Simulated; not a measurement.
# Br_O in In2O3 (R-3c), charge +1, part 2 of 2

How does the lattice of In2O3 (R-3c) respond to Br_O at charge +1, and which states lie at the filling edge? The model is a cell of 80 host atoms with 1 O taken out and 1 Br put in.

Plane-wave PAW DFT, r2SCAN; relaxation and single points of a defect supercell at fixed charge in a uniform background.

So far: Starting point; Relaxation, r2SCAN.

### Step 3. Single point on the relaxed structure

Level of this step: plane-wave PAW DFT, r2SCAN; single point of a charged defect supercell on the structure relaxed with r2SCAN; PAW set soft_1.

The relaxed structure is kept and the sampling changed to a 2×2×2 shifted mesh. This run also reports how far each state near the gap is spread.

The sampling is now a 2×2×2 shifted mesh.

Input file qp1.point/input.yaml:

```yaml
crystal:
  checkpoint: "../qp1.relax.run"
  host: checkpoint
total_charge: 1
basis:
  ecutwfc: 500
  xc_grid: 2
hamiltonian:
  xc: r2scan
  pseudopotentials: { kind: paw, paw: { folder: soft_1 } }
kpoints:
  mp_grid: { grid: [2, 2, 2], shift: [0.5, 0.5, 0.5] }
scf:
  occupations: { method: fermi_dirac, width: 0.01 }
  max_iter: 100
output:
  forces: true
  eigenvalues: true
  charged_corrections:
    epsilon: [5.22, 5.22, 4.98]
    static_epsilon: [12.14, 12.14, 15.15]
    defect_position: [0.523294, 0.375, 0.726706]
  eigenstates: { localisation: true }
  populations: true
  band_densities: [{ bands: [v1, v1] }, { bands: [c1, c1] }]
  write_density: true
  write_potential: true
  volumetric_format: npy
checkpoint:
  read: "../qp1.relax.run"
  write: "../qp1.point.run"
  compress: false
  write_wavefunctions: false
  write_every: 100000
```

On the command line:

```console
$ dft run input.yaml --threads 4 --pin off --max-ram 15073MiB --backend cpu --events-out ev --progress --plain --runs-dir out
```

Numbers of over 12 decimals in the logs are rounded to 6 here.

Output:

```text
[...]
Warning: at least one further symmetry operation maps every atom of the structure, as the run holds it, onto an atom to within 2.53e-5 (fractional), and is not used: no operation is sought that the atoms, as the run holds them, miss by more than 2.00e-5, [...]
crystal.checkpoint: the structure is that of <dir>, a `relax` run, at its step 6: its result, under r2scan at a charge of 1 e; 80 atoms read, 0 with a starting moment; crystal.structure_sha256 for this input is
[...]
Crystal: 80 atoms, lattice volume = 1020.616 Å³
Basis set: ecut = 500 eV, 25859 PW (Γ), exchange–correlation on 180×180×180 points (8 copies of the dense FFT grid, shifted against one another)
Bands: 432, of which v1, the nominal top of the filled ones, is band 352 counted from 1 (351 counted from 0)
Symmetry: 1 space group operations
[...]
k-points: 4 of 8 (time reversal used)
[...]
SCF iter   7: F=-209127.083400 eV  HF=-209127.083400 eV  |F-HF|=1.39e-8  |Δ(HF+E_count)|=   3.11e-8  Δρ=1.67e-6  dr2=2.52e-8  dr2_τ=2.22e-9  ethr=1.42e-11  ⟨swp⟩=7.8  Hψ=10232  notcnv=0
SCF 1 converged in 7 iterations: F = -209127.083400 eV  dr2 = 2.52e-8
[...]
SCF converged after 7 iterations
Free energy (F): -209127.083400 eV
[...]
Internal energy: -209127.083400 eV  (E = F + TS)
E sigma→0 (E₀):  -209127.083400 eV
Fermi energy:    9.818664 eV
[...]
--- Forces (eV/Å), atoms counted from 1 ---
  atom   1  In     0.00027634    -0.00076955    -0.00025088
  atom   2  In     0.00304213    -0.00275615     0.00317079
  [... 3 atoms left out ...]
  atom   6  O     -0.01381752     0.02220706     0.00231920
  [... 4 atoms left out ...]
  atom  11  In     0.00352517     0.00321102    -0.00311329
  atom  12  In     0.00105099     0.00454716     0.00314214
  [... 5 atoms left out ...]
  atom  18  O      0.01411390     0.01447203    -0.00794901
  atom  19  O     -0.02211284     0.00070723    -0.00231983
  [... 17 atoms left out ...]
  atom  37  O      0.02611206    -0.00064199    -0.00228834
  atom  38  O      0.00540627     0.01943069     0.00775729
  [... 14 atoms left out ...]
  atom  53  In     0.00020978    -0.00191587    -0.00501044
  [... 1 atom left out ...]
  atom  55  Br    -0.01007944    -0.01716286    -0.00025093
  [... 18 atoms left out ...]
  atom  74  In    -0.00157098    -0.00078936     0.00524244
  [... 6 atoms left out ...]
  max |Σ_I F_I| component: 5.43e-4 eV/Å
[...]
F Makov-Payne    = n/a  (the rows are of the electrons' constant alone; dft place-levels tells what screens the charge)
[...]
--- Band table (eV) ---
[...]
[... further k-points left out ...]
--- Löwdin populations: 80 sites ---
  site symbol       q [e]
     0     In     11.7305
     1     In     11.7359
  [... 3 atoms left out ...]
     5      O      6.7830
  [... 4 atoms left out ...]
    10     In     11.8055
    11     In     11.8055
  [... 5 atoms left out ...]
    17      O      6.7844
    18      O      6.7796
  [... 17 atoms left out ...]
    36      O      6.7830
    37      O      6.7844
  [... 14 atoms left out ...]
    52     In     11.8451
  [... 1 atom left out ...]
    54     Br      6.8532
  [... 18 atoms left out ...]
    73     In     11.8450
  [... 6 atoms left out ...]
  spilling = 0.003705 (of n_electrons = 704.000000)
--- Band densities, each state counted as filled ---
  window                                       electrons  max residual (eV)  cut levels
  bands: [v1, v1]                               2.000000             3.1e-9           0
  bands: [c1, c1]                               2.000000             8.2e-5           0
```

The job ended after 91 s (4 threads of Intel Xeon 6975P-C (Granite Rapids), shared host; peak memory 9.6 GiB).

Reading the cycles: dr2 is the Hartree energy of the density residual (eV), the measure of convergence; HF is the Harris–Foulkes estimate of the energy, which meets the free energy F at convergence.

Under r2SCAN at a 2×2×2 shifted mesh the largest force component on this structure is 0.03 eV/Å.

From eigenstates.tsv, first k-point; energies on the run's zero. The participation number counts the atoms that a state is spread over, of 80; bands count from 0.

```
spin  band  energy (eV)  occupation  participation  largest share on  share
both   346        8.605        2.00           48.6                O6   0.03
both   347        8.614        2.00           46.4               O45   0.04
both   348        8.630        2.00           32.3               O47   0.07
both   349        8.645        2.00           38.9               O68   0.04
both   350        8.649        2.00           43.3               O69   0.05
both   351        8.672        2.00           30.3               O47   0.07
both   352       10.949        0.00           79.4              In11   0.02
both   353       12.763        0.00           79.3              In11   0.02
both   354       13.961        0.00           53.1              In11   0.06
both   355       14.037        0.00           68.6              In54   0.02
both   356       14.090        0.00           68.8              In33   0.03
```

Under r2SCAN at the first k-point of a 2×2×2 shifted mesh, the highest filled state is spread over 30 of 80 atoms, and the lowest empty one, 2.28 eV above it, is spread over 79 of 80 atoms.

Löwdin populations of the atoms near the centre, and their excess over far atoms of the same element, which can also hold differences between inequivalent host sites (the log counts sites from 0):

```
atom  distance from the centre (Å)  electrons  excess
Br55                          0.24      6.853       -
In11                          2.46     11.805   0.074
In12                          2.47     11.805   0.074
In53                          2.60     11.845   0.114
In74                          2.60     11.845   0.114
 O37                          2.81      6.783   0.002
  O6                          2.81      6.783   0.002
 O18                          2.98      6.784   0.004
```

Smooth density of the highest filled band in the bc plane at fractional x = 0.523, through the centre, with atoms of O and In and Br within 0.45 Å of it.

Ten steps, logarithmic in the rise over the least value, from '0' (0.00 × 1e-2 Å⁻³) to '9' (4.05 × 1e-2 Å⁻³), each cell a mean:
```
000000000122210000000000000110000
000000000011110000000010000000000
111100000011000001110000000000000
234320001234320012333100001100001
246653002466653113566520012343100
246775213567776412478752014677420
025675312577557531256753102588741
002344210357744531013432100256542
011111001124665431000111000012221
012210013432244321011100000000000
001210013554201110002420011110000
000000001344310000000330011111100
000000001112210000000000001101100
000000000111000000000000000000000
011000000000000001100000000000000
123320000112100012332000012220000
135653100135531002565310024663100
025885200147974101367531014797310
013676310147985200124531001489731
001344310025774200001221000158862
012211100001343200110000000013543
023420000100011100121000011001121
002430001111000000011000012210000
000110000122100000000000012220000
```
Columns run along b (11.6 Å), rows up along c (11.6 Å). Atoms in or near the plane, at fractional coordinates: O at (0.13, 0.27), O at (0.12, 0.77), O at (0.62, 0.28), O at (0.63, 0.77), In at (0.07, 0.07), O at (0.38, 0.23), In at (0.07, 0.57), Br at (0.37, 0.70), In at (0.57, 0.08), O at (0.88, 0.23), O at (0.87, 0.73).

Smooth density of the lowest empty band in the bc plane at fractional x = 0.523, through the centre, with atoms of O and In and Br within 0.45 Å of it.

Values in units of 1e-2 Å⁻³, 13 rows by 16 columns, each cell a mean:
```
0.2 0.2 0.2 0.2 0.1 0.1 0.2 0.3 0.2 0.2 0.2 0.2 0.1 0.1 0.2 0.2
0.1 0.1 0.1 0.1 0.0 0.1 0.3 0.3 0.1 0.1 0.1 0.1 0.1 0.2 0.3 0.3
0.1 0.4 0.1 0.1 0.1 0.3 0.2 0.1 0.1 0.4 0.2 0.1 0.1 0.4 0.2 0.2
0.1 0.4 0.3 0.1 0.1 0.4 0.4 0.2 0.1 0.3 0.5 0.1 0.1 1.0 1.8 0.1
0.3 0.3 0.1 0.1 0.0 0.1 0.3 0.2 0.1 0.2 0.2 0.1 0.1 0.1 0.3 0.1
0.3 0.1 0.3 0.2 0.1 0.1 0.0 0.0 0.2 0.3 0.2 0.3 0.1 0.1 0.1 0.2
0.3 0.3 0.3 0.2 0.1 0.1 0.2 0.1 0.1 0.2 0.2 0.3 0.2 0.1 0.1 0.2
0.2 0.1 0.2 0.1 0.2 0.3 0.4 0.3 0.1 0.1 0.2 0.2 0.2 0.2 0.2 0.3
0.1 0.1 0.1 0.1 0.1 0.1 0.3 0.3 0.1 0.1 0.1 0.2 0.1 0.1 0.2 0.3
0.1 0.5 0.4 0.1 0.1 1.0 0.9 0.1 0.1 0.7 0.4 0.1 0.1 1.0 0.9 0.1
0.3 0.2 0.2 0.1 0.1 0.3 1.2 0.2 0.2 0.2 0.1 0.1 0.2 0.3 1.3 0.2
0.3 0.2 0.3 0.1 0.1 0.1 0.1 0.1 0.3 0.1 0.2 0.1 0.1 0.1 0.1 0.1
0.3 0.3 0.3 0.2 0.1 0.1 0.1 0.2 0.3 0.3 0.3 0.2 0.1 0.1 0.1 0.2
```
Columns run along b (11.6 Å), rows up along c (11.6 Å). Atoms in or near the plane, at fractional coordinates: O at (0.13, 0.27), O at (0.12, 0.77), O at (0.62, 0.28), O at (0.63, 0.77), In at (0.07, 0.07), O at (0.38, 0.23), In at (0.07, 0.57), Br at (0.37, 0.70), In at (0.57, 0.08), O at (0.88, 0.23), O at (0.87, 0.73).

Valence density in the bc plane at fractional x = 0.523, through the centre, with atoms of O and In and Br within 0.45 Å of it. It is the smooth field of the valence electrons, not physical close to the nuclei.

Values in e/Å³, 13 rows by 16 columns, each cell a mean:
```
0.0 0.1 0.2 0.1 0.2 0.4 0.4 0.1 0.0 0.1 0.1 0.1 0.2 0.5 0.4 0.1
0.2 0.1 0.1 0.1 0.1 0.2 0.4 0.3 0.2 0.1 0.1 0.1 0.1 0.3 0.6 0.3
0.5 1.8 0.7 0.1 0.4 0.8 0.6 0.2 0.4 1.8 0.9 0.1 0.3 1.5 0.8 0.2
0.3 1.6 1.7 0.3 0.4 1.0 0.7 0.7 0.2 1.3 1.9 0.4 0.3 3.1 4.7 0.6
1.3 1.6 0.4 0.1 0.1 0.4 0.9 0.9 0.4 0.7 0.6 0.2 0.1 0.2 0.9 0.6
1.2 4.5 1.5 0.2 0.2 0.1 0.1 0.2 0.2 1.5 3.0 0.6 0.2 0.2 0.1 0.1
0.1 0.5 0.6 0.2 0.3 0.4 0.2 0.0 0.0 0.2 0.9 0.6 0.3 0.5 0.3 0.1
0.1 0.0 0.1 0.1 0.1 0.4 0.8 0.2 0.1 0.0 0.1 0.1 0.1 0.3 0.5 0.2
0.3 0.4 0.2 0.1 0.2 0.4 0.4 0.3 0.4 0.7 0.2 0.1 0.2 0.4 0.3 0.3
0.3 1.8 1.7 0.2 0.4 3.2 2.9 0.3 0.4 2.4 1.7 0.2 0.4 3.1 3.0 0.3
0.4 0.6 1.0 0.3 0.1 1.2 3.3 0.9 0.6 0.7 0.7 0.2 0.1 1.2 3.4 0.9
1.3 3.9 1.1 0.1 0.1 0.1 0.2 0.2 1.6 4.5 1.2 0.1 0.1 0.1 0.2 0.3
0.2 1.9 1.6 0.2 0.3 0.4 0.1 0.0 0.2 1.6 1.3 0.2 0.3 0.3 0.1 0.0
```
Columns run along b (11.6 Å), rows up along c (11.6 Å). Atoms in or near the plane, at fractional coordinates: O at (0.13, 0.27), O at (0.12, 0.77), O at (0.62, 0.28), O at (0.63, 0.77), In at (0.07, 0.07), O at (0.38, 0.23), In at (0.07, 0.57), Br at (0.37, 0.70), In at (0.57, 0.08), O at (0.88, 0.23), O at (0.87, 0.73).

### Step 4. Results

```
charge                                                                 : +1
total moment                                                           : none, the run has no spin polarisation
energy gained in the first finished relaxation of this state as set up : 7.06 eV, from the randomly displaced start
largest displacement from the ideal sites                              : 0.47 Å
neighbours of Br55                                                     : In 2.48, In 2.48, In 2.65, In 2.65, O 3.03, O 3.03, O 3.04, O 3.04, O 3.07, O 3.07 Å
move of Br55 off its site                                              : 0.24 Å
highest filled state at the first k-point                              : spread over 30 of 80 atoms
lowest empty state at the first k-point                                : 2.28 eV above it, spread over 79 of 80 atoms
```

What this shows: At charge +1 the cell relaxes by 7.06 eV from its start (a figure that depends in part on that start) in its first finished relaxation; after the last one (r2SCAN) atoms stand up to 0.47 Å from the ideal sites; at the first k-point the highest filled state is spread over 30 of 80 atoms and the lowest empty one lies 2.28 eV above it. The energy fell by 7.060 eV from the randomly displaced start; against the sites as typed, In53 ends farthest off, by 0.47 Å, once the mean shift is taken out. What this leaves open: r2SCAN makes the gap too small and tends to spread out bound carriers; spin–orbit coupling, which can matter with heavy atoms, is left out.

[Logs are printed without paths, hosts, clocks, repeated set-up lines and the standing remarks that a program may print on its own settings, such as how far it seeks lower states.]

[Hosts, paths, dates, database ids (printed as entryN), source tags and the programs' standing remarks are cut or masked in the printed files.]

[A defect's name tells the site on which it was built; relaxed atoms can leave that site.]

[For some hosts the program warned that the k-mesh of the response run may be too coarse for force constants and the static dielectric constant; such warnings are not shown here.]
